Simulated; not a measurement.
# Monolayer SrBi2O4: surface electronic structure, part 3 of 4

Aim: the bands that angle-resolved photoemission would see on monolayer SrBi2O4, and the vacuum level. Spin–orbit coupling is left out of the bands unless a step names it.

DFT, LDA, plane-wave PAW, default files, scalar-relativistic.

So far, gap on the k-mesh (eV): step 2 (the crystal that the slab is cut from) 2.58.

## 4. Layer-resolved bands, DOS and potential (continued)

A(k,E), total over k along the path and E. Zero: valence-band maximum.

Ten even steps from '_' (0.1 eV⁻¹) to '@' (9.9 eV⁻¹), each cell a mean:
```
++++==----------------============++++++====++++++==------==++++**++++++++
::::::--==========++++++++====------------::::....::::::..........::----::
++****++====++++++====--------------::--..________::::::::::::--::----==++
======++**++==--::::::::::--::::........::====----::......::::::--------==
....::::::..::::::::::----::..::::------::::::----==--::::......------::..
::::......::::::::::::::----==++========++++++==::::--==++++++==--::::::::
____________________________________....______..::::..____________________
__________________________________________________________________________
__________________________________________________________________________
__________________________________________________________________________
__________________________________________________________________________
::----------::::::::::::::::::::::::::::::::::::::::::............::::::::
@@%%####**********############************####################%%@@@@@@@@@@
##########@@@@############################****####**##%%%%%%%%%%##########
----==++**++++****++++++++++++++==========++******##**++++++++++======----
++++++==--::--======----------==========++**++++++++++##%%%%**++==++++++++
--------====--::::::----------------==----::::----++++++==========--------
..::--==--....::::----------==++++++++++========++==--------==++++--::....
++--..__..::::..::::::::::::................::--..________________::====++
____..::::::--++::______________........::::..____________________________
________________..::::::::::::::::::....__________________________________
__________________________________________________________________________
```
Columns: k along the path (Å⁻¹) from 0 to 2.61; rows upwards: E (eV) from -6.07 to 6.84.

A(k,E), top over k along the path and E. Zero: valence-band maximum.

Values in eV⁻¹, 12 rows by 16 columns, each cell a mean:
```
1.17 0.97 1.12 1.16 1.49 1.39 1.13 1.29 1.21 1.01 1.19 1.07 1.12 1.25 1.47 1.41
2.16 2.15 1.91 1.62 1.26 1.27 1.10 0.94 0.90 0.76 0.82 0.88 0.88 1.01 1.41 1.89
1.33 1.38 1.36 1.18 1.03 1.15 1.53 1.51 1.51 1.65 1.52 1.44 1.52 1.77 1.58 1.37
0.14 0.11 0.15 0.43 0.59 0.53 0.55 0.78 0.81 0.81 0.82 0.80 0.70 0.35 0.17 0.15
0.05 0.05 0.04 0.05 0.05 0.05 0.05 0.06 0.06 0.06 0.06 0.06 0.06 0.05 0.05 0.05
0.09 0.10 0.08 0.07 0.08 0.08 0.08 0.08 0.08 0.08 0.08 0.08 0.08 0.08 0.09 0.09
1.87 1.61 1.27 1.23 1.34 1.35 1.34 1.35 1.36 1.41 1.49 1.42 1.33 1.46 1.77 1.95
1.83 2.03 2.34 2.16 1.94 1.94 1.89 1.78 1.76 1.99 2.21 2.11 2.07 2.10 1.94 1.78
1.49 1.23 1.12 1.27 1.28 1.15 0.98 1.02 1.32 1.42 1.44 2.24 2.64 2.11 1.69 1.58
1.04 1.34 1.04 0.80 1.13 1.45 1.91 2.03 1.74 1.44 1.72 1.32 1.08 1.38 1.40 1.00
0.83 0.82 1.25 1.43 0.69 0.52 0.47 0.63 0.79 0.85 0.29 0.07 0.06 0.09 0.29 0.77
0.04 0.06 0.08 0.22 0.71 0.70 0.56 0.36 0.20 0.06 0.03 0.02 0.02 0.03 0.03 0.04
```
Columns: k along the path (Å⁻¹) from 0 to 2.61; rows upwards: E (eV) from -6.07 to 6.84.

A(k,E), middle over k along the path and E. Zero: valence-band maximum.

Values in eV⁻¹, 12 rows by 16 columns, each cell a mean:
```
0.85 0.99 1.03 1.05 1.16 1.20 1.06 0.56 0.56 0.58 0.64 0.76 0.90 1.11 1.12 0.96
0.69 0.59 0.52 0.56 0.53 0.45 0.23 0.14 0.15 0.19 0.21 0.26 0.28 0.33 0.48 0.63
0.35 0.39 0.35 0.25 0.22 0.25 0.37 0.36 0.34 0.38 0.44 0.49 0.52 0.52 0.40 0.36
0.05 0.04 0.05 0.10 0.12 0.12 0.12 0.17 0.18 0.19 0.21 0.20 0.16 0.09 0.06 0.05
0.04 0.04 0.04 0.04 0.04 0.04 0.04 0.03 0.03 0.04 0.04 0.04 0.04 0.04 0.04 0.04
0.09 0.09 0.10 0.10 0.10 0.10 0.09 0.09 0.08 0.08 0.08 0.08 0.08 0.08 0.09 0.09
2.03 1.88 1.66 1.87 1.99 1.92 1.71 1.63 1.67 1.90 1.91 1.67 1.55 1.67 1.92 2.03
2.73 2.99 3.32 3.27 3.28 3.25 3.04 2.95 2.82 2.30 2.39 2.67 2.73 2.74 2.76 2.72
1.73 1.46 1.44 1.35 1.19 1.25 1.51 1.57 1.71 2.10 1.87 1.67 1.66 1.75 1.76 1.80
0.52 0.72 0.57 0.50 0.55 0.62 0.77 0.85 0.81 0.69 0.86 1.06 1.15 0.94 0.66 0.46
0.24 0.19 0.24 0.23 0.17 0.14 0.09 0.09 0.10 0.14 0.11 0.06 0.06 0.06 0.12 0.24
0.02 0.02 0.03 0.04 0.06 0.06 0.05 0.03 0.03 0.02 0.02 0.02 0.02 0.02 0.02 0.02
```
Columns: k along the path (Å⁻¹) from 0 to 2.61; rows upwards: E (eV) from -6.07 to 6.84.

Peaks of A(k,E) at the labelled points: for each region the eleven nearest the zero at most, each over 6 % of that point's highest, and the highest may be left out; weight and spread sum the levels within three half widths or 0.3 eV, so near peaks share levels. Peaks of the spectral function, the first 40 of 132 rows:

```csv
point,weight on,E (eV),A (1/eV),weight near the peak,rms spread of levels (eV)
X,total,-4.09,7.446,4,0.119
X,total,-3.87,7.501,4,0.119
X,total,-2.77,7.134,2,0
X,total,-2.39,7.949,4,0.122
X,total,-2.15,7.864,4,0.122
X,total,-1.53,7.474,2,0
X,total,-1.11,9.237,4,0.086
X,total,-0.97,9.686,6,0.173
X,total,-0.71,9.36,6,0.201
X,total,-0.29,13.92,6,0.09
X,total,3.85,6.578,2,0
X,top,-4.09,3.254,1.751,0.119
X,top,-3.87,3.257,1.751,0.119
X,top,-2.77,2.366,0.658,0
X,top,-2.39,2.972,1.243,0.116
X,top,-2.15,1.966,1.243,0.116
X,top,-1.53,2.46,0.683,0
X,top,-0.95,2.758,1.633,0.164
X,top,-0.71,3.145,1.827,0.191
X,top,-0.29,4.853,1.955,0.084
X,top,3.85,2.885,0.879,0
X,top,4.65,3.078,0.895,0
X,middle,-4.09,0.935,0.496,0.119
X,middle,-3.87,0.984,0.496,0.119
X,middle,-2.77,2.399,0.683,0
X,middle,-2.37,2.034,1.512,0.107
X,middle,-2.15,3.927,1.512,0.107
X,middle,-1.53,2.549,0.633,0
X,middle,-1.13,5.415,2.171,0.083
X,middle,-0.71,3.063,2.34,0.213
X,middle,-0.45,4.491,2.645,0.162
X,middle,-0.31,4.204,2.085,0.095
X,middle,3.85,0.783,0.235,0
Γ,total,-4.03,4.675,2,0.071
Γ,total,-3.93,4.762,2,0.071
Γ,total,-3.47,5.179,2,0.061
Γ,total,-2.69,6.473,3,0.098
Γ,total,-2.29,4.446,2,0.123
Γ,total,-1.53,10.73,5,0.131
Γ,total,-1.23,9.547,6,0.186
```

The DOS has structure finer than the step of the table below, so its rows give means over 2 eV, whole bins alone (the curve runs from -23.6 to 6.31 eV). Peaks (eV: height): total -21.3: 94.2, -13.6: 21.6, -1.0: 18.1, 3.8: 11.7; O 2p -3.4: 7.30, -2.5: 9.33, -1.5: 13.8, -1.0: 16.2; Bi 6p 3.8: 6.04, 4.5: 5.16, 5.1: 4.46, 6.2: 2.57; Bi 6s -17.9: 1.11, -9.3: 5.74, -8.5: 3.20, -7.5: 2.29; O 2s -17.9: 3.93, -17.5: 3.14, -16.1: 6.12, -15.6: 8.10.

* holds the states left over by the projection beside any projected weight of its own. Table of DOS by E, zero at the valence-band maximum; means over each step; 7 of 10 lines; values in states/eV/cell:

```csv
E (eV),total,O 2p,Bi 6p,Bi 6s,O 2s,Sr 4d*,Sr 4p
-22,20.0,0.0854,0.0257,0.00650,0.316,0,0.00243
-20,0.0486,8.9e-5,8.3e-6,0,1.4e-5,0,0
-18,1.78,0.0269,0.199,0.276,1.14,0,0.0430
-16,6.20,0.0452,0.489,0.183,4.54,0,0.530
-14,5.76,0.159,0.0304,0.0803,0.447,0,5.01
-12,0.263,0.00808,0.00235,0.00917,0.0374,0,0.204
-10,2.11,0.488,0.0441,1.31,0.238,0.00607,0
-8,1.75,0.319,0.0750,1.07,0.264,0.00490,0
-6,0.400,0.203,0.0785,0.0889,0.0245,0.00181,0
-4,5.12,3.46,1.35,0.0765,0.114,0.0565,0
-2,10.7,8.73,1.20,0.175,0.125,0.234,0
0,7.88,6.84,0.429,0.318,0.0263,0.179,0
2,4.1e-4,6.7e-5,2.6e-4,0,5.5e-5,2.9e-5,0
4,5.85,1.16,3.18,0.181,0.338,0.951,0
```

Sums over each group's atoms; a table of it gives point samples, which can step over narrow peaks. DOS of the group against E, zero at the valence-band maximum; 7 of 20 lines; values in states/eV:

```csv
E (eV),layer 2: O 2p,inner group: O 2p,layer 1: O 2p,other layers: O 2p,layer 1: Bi 6p,other layers: Bi 6p,layer 1: Bi 6s
-22,0.00331,0.00331,0.00162,0.00162,0.00367,0.00367,5.4e-4
-20,0,0,0,0,0,0,0
-18,0.0186,0.0186,0.0123,0.0123,0.213,0.213,0.407
-16,0.00947,0.00947,0.0143,0.0143,0.345,0.345,0.0800
-14,0.0315,0.0315,0.00164,0.00164,0.00432,0.00432,0.00315
-12,0,0,0,0,0,0,0
-10,3.7e-5,3.7e-5,1.6e-4,1.6e-4,1.5e-5,1.5e-5,5.2e-4
-8,0.00744,0.00744,0.00463,0.00463,0.00569,0.00569,0.0533
-6,0,0,0,0,0,0,0
-4,0.311,0.311,1.03,1.03,0.577,0.577,0.0418
-2,2.03,2.03,1.79,1.79,0.653,0.653,0.0886
0,1.37,1.37,1.29,1.29,0.209,0.209,0.201
2,0,0,0,0,0,0,0
4,0.344,0.344,0.488,0.488,2.05,2.05,0.176
6,0.0941,0.0941,0.230,0.230,0.915,0.915,0.0322
```

Simulated valence spectra by photon energy, shown to 13 eV, since a deeper line would dwarf them at some energies; the 100 % can be that line's tail at the edge; this run's widths, added to any smearing of the DOS itself: Gaussian 0.45 eV, Lorentzian 0.05 eV plus 0.08 an eV of depth. Table of intensity by binding energy, zero at the valence-band maximum; values in % of the maximum within 13 eV:

```csv
binding energy (eV),21.2 eV,150 eV,600 eV,1486.7 eV,5414.7 eV
-1.0,1.38,1.62,1.68,1.86,2.72
-0.5,3.80,4.01,2.91,2.50,3.83
0.0,45.1,44.6,22.9,12.1,21.7
0.5,95.8,95.2,46.5,21.0,34.2
1.0,98.4,98.5,47.1,19.8,28.1
1.5,77.4,76.8,38.9,18.5,28.2
2.0,58.1,55.7,31.1,17.7,30.3
2.5,52.3,48.6,28.7,18.2,32.9
3.0,40.8,36.9,23.0,16.1,30.5
3.5,39.7,35.5,23.4,17.1,33.0
4.0,26.1,23.0,16.3,13.1,25.4
4.5,21.2,18.6,13.7,11.5,22.4
5.0,10.4,9.56,7.89,7.41,13.4
5.5,4.44,4.61,5.28,5.66,9.49
6.0,2.06,2.84,4.97,5.68,9.32
6.5,1.89,3.26,7.03,7.76,13.7
7.0,2.76,5.15,11.9,12.4,23.8
7.5,3.91,7.27,16.9,17.2,34.2
8.0,3.76,6.97,16.1,16.7,32.8
8.5,5.27,9.23,20.8,21.4,43.3
9.0,7.33,12.1,27.0,27.9,58.3
9.5,6.92,11.6,26.4,27.5,56.2
10.0,3.07,6.31,16.4,17.9,31.3
10.5,1.31,4.16,13.2,14.9,21.5
11.0,0.732,3.94,14.7,16.4,20.8
11.5,-,4.57,19.3,21.1,24.6
12.0,-,6.24,29.6,31.2,34.1
12.5,-,10.2,54.5,55.5,57.3
```

Maxima picked by a test of local sharpness, so broad peaks and shoulders can be missing; peaks within 0.45 eV of a curve's cut are left out. Valence peaks, by row:

```csv
photon energy (eV),binding energy (eV),height (% of the maximum within 13 eV),main shell,its share (%)
21.2,9.217,7.893,O 2p,62.51
21.2,3.267,42.67,O 2p,76.97
21.2,0.8675,100,O 2p,92.63
150,21.42,76.01,Bi 5d,94.08
150,15.82,48.04,O 2s,89.05
150,13.57,23,Sr 4p,45.32
150,9.217,12.95,O 2s,41.65
150,7.617,7.362,O 2s,51.55
150,3.267,38.18,O 2p,91.79
150,0.8675,100,O 2p,97.51
600,21.42,278.1,Bi 5d,96.66
600,15.82,117.1,O 2s,74.11
600,13.52,138.1,Sr 4p,80.96
600,9.267,28.84,Bi 6s,38.85
600,7.617,17.1,O 2s,44.66
600,3.317,24.6,O 2p,52.76
600,0.8675,47.7,O 2p,77.34
1487,21.42,641.4,Bi 5d,99.09
1487,15.87,96.58,O 2s,50.66
1487,13.52,137.7,Sr 4p,82.94
1487,9.267,29.83,Bi 6s,53.69
1487,7.617,17.48,Bi 6s,46.57
1487,3.317,17.68,Bi 6p,45.28
1487,2.417,18.38,Bi 6p,39.09
1487,0.4675,21.02,O 2p,31.21
5415,21.42,960.2,Bi 5d,99.48
5415,15.97,100.5,Bi 5d,41.72
5415,13.52,136.2,Sr 4p,79.69
5415,9.217,62.49,Bi 6s,77.37
5415,7.617,34.71,Bi 6s,70.62
5415,3.367,34.14,Bi 6p,70.07
5415,2.467,33.04,Bi 6p,65.58
5415,0.3675,35.22,Bi 6s,47.67
```

From the valence-band maximum. Planar mean, electrostatic potential against z:

z (Å), planar mean, electrostatic potential (eV) and a bar from the least value:
```
        0        4.9 ##############################
        1        4.9 ##############################
        2        4.9 ##############################
        3        4.9 ##############################
        4        4.9 ##############################
        5        4.9 ##############################
        6        4.3 #############################
        7       -3.9 #################
        8      -14.8 #
        9        0.2 #######################
       10       -4.4 ################
       11       -9.6 ########
       12       -0.1 #######################
       13       -2.6 ###################
       14      -15.2 
       15        1.1 ########################
       16        4.7 ##############################
       17        4.9 ##############################
       18        4.9 ##############################
       19        4.9 ##############################
       20        4.9 ##############################
       21        4.9 ##############################
```

Shapes are the site's partial DOS without matrix elements, which overweights lines from ligand s bands. Intensity against emission energy less the core level's binding energy, zero at the valence-band maximum; read off at these points; values in % of the unpolarised maximum:

```csv
emission energy less the core level's binding energy (eV),O K,"O K, E along x","O K, E along y","O K, E along z"
-23.0,0.178,0.160,0.173,0.201
-22.0,0.389,0.347,0.376,0.443
-21.0,0.408,0.401,0.396,0.425
-20.0,0.225,0.226,0.219,0.230
-19.0,0.202,0.201,0.196,0.209
-18.0,0.302,0.309,0.288,0.309
-17.0,0.388,0.467,0.372,0.324
-16.0,0.442,0.501,0.454,0.371
-15.0,0.463,0.494,0.446,0.450
-14.0,0.995,1.04,0.897,1.05
-13.0,1.05,0.929,0.835,1.40
-12.0,0.570,0.569,0.526,0.614
-11.0,0.738,0.822,0.776,0.616
-10.0,2.39,2.83,2.72,1.64
-9.0,4.99,5.74,5.68,3.54
-8.0,2.68,3.19,2.16,2.70
-7.0,2.02,1.98,1.56,2.52
-6.0,2.17,3.10,1.80,1.59
-5.0,9.22,16.9,7.18,3.63
-4.0,22.3,17.7,30.9,18.2
-3.0,37.0,28.3,33.3,49.6
-2.0,57.0,47.0,54.5,69.4
-1.4,82.2,77.9,74.1,94.7
-1.0,98.2,109,98.9,86.7
-0.8,99.9,117,102,81.3
-0.7,99.1,117,101,78.8
0.0,46.9,53.3,50.1,37.1
1.0,2.67,2.85,2.71,2.45
```

Window up to 6.3 eV. Shell moments, by row:

```csv
element,shell,occupied states an atom,centre of occupied part (eV),rms width of occupied part (eV),centre up to the window's top (eV),rms width up to the window's top (eV)
Bi,6s,1.797,-8.732,4.42,-7.825,5.424
Bi,6p,1.961,-5.52,5.601,0.2227,6.299
Bi,5d,9.992,-21.26,1.364,-21.24,1.48
O,2s,1.818,-15.24,3.536,-14.07,5.791
O,2p,5.092,-2.248,2.617,-1.669,3.163
Sr,5s,0.3743,-8.405,7.298,-5.771,8.538
Sr,4p,5.792,-13.76,0.8714,-13.76,0.8714
Sr,5p,0.1805,-3.079,2.977,-2.577,3.45
Sr,4d*,0.4819,-1.683,1.534,4.298,2.66
```

The spectra weight each projected shell by its atomic cross section (Dirac–Hartree–Slater) and angular factor, for linear light with the analyser at 0° from the polarisation. Broadening, on top of any smearing of the DOS itself: a Gaussian of 0.45 eV and a Lorentzian of 0.05 eV plus 0.08 times the binding energy (full widths), Fermi edge at 20 K. Each atom is damped by exp[−depth/(λ cos θ)], θ = 0° from the normal, λ from the universal curve. Curves are cut 10 eV under the photon energy, above any shell that the free atom's threshold puts out of reach, or at the lower edge of the window: 11.2 eV at 21.2 eV, 23.6 eV at 150 eV, 23.6 eV at 600 eV, 23.6 eV at 1486.7 eV and 23.6 eV at 5414.7 eV. A star in tables and legends marks shells that hold the states left over by the projection (0.8 % of the filled ones), a stand-in for orbitals that the files don't project on. Dipole terms alone, which is rough above 3 keV; no background, satellites or final-state effects.

Share of each shell in the spectrum's area (%), by photon energy:

```csv
shell,21.2 eV,150 eV,600 eV,1486.7 eV,5414.7 eV
Bi 6s,2.4,0.8,2.5,2.4,5.0
Bi 6p,11.3,0.3,1.2,1.5,3.2
Bi 5d,0.0,29.5,49.2,75.6,80.1
O 2s,0.0,25.7,23.1,8.5,4.0
O 2p,84.5,40.0,6.7,0.8,0.1
Sr 4p,0.0,3.5,16.7,11.1,7.4
Sr 4d*,1.7,0.2,0.4,0.1,0.0
```

Run time: 44 s on 4 threads of Arm Neoverse V1, shared host (SCF, states at listed k-points and DOS, LDA, SrBi2O4, 14 atoms, k-mesh 6×6×1, cutoff 420 eV).

[end of part 3 of 4]

[Logs are printed without paths, hosts, clocks, repeated set-up lines and the standing remarks that a program may print on its own settings, such as how far it seeks lower states.]

[Hosts, paths, dates, database ids (printed as entryN), source tags and the programs' standing remarks are cut or masked in the printed files.]

[Maps of the electrostatic potential energy from the program leave out the sawtooth potential of an applied field or a dipole correction, so their vacuum need not be flat; work functions include it.]
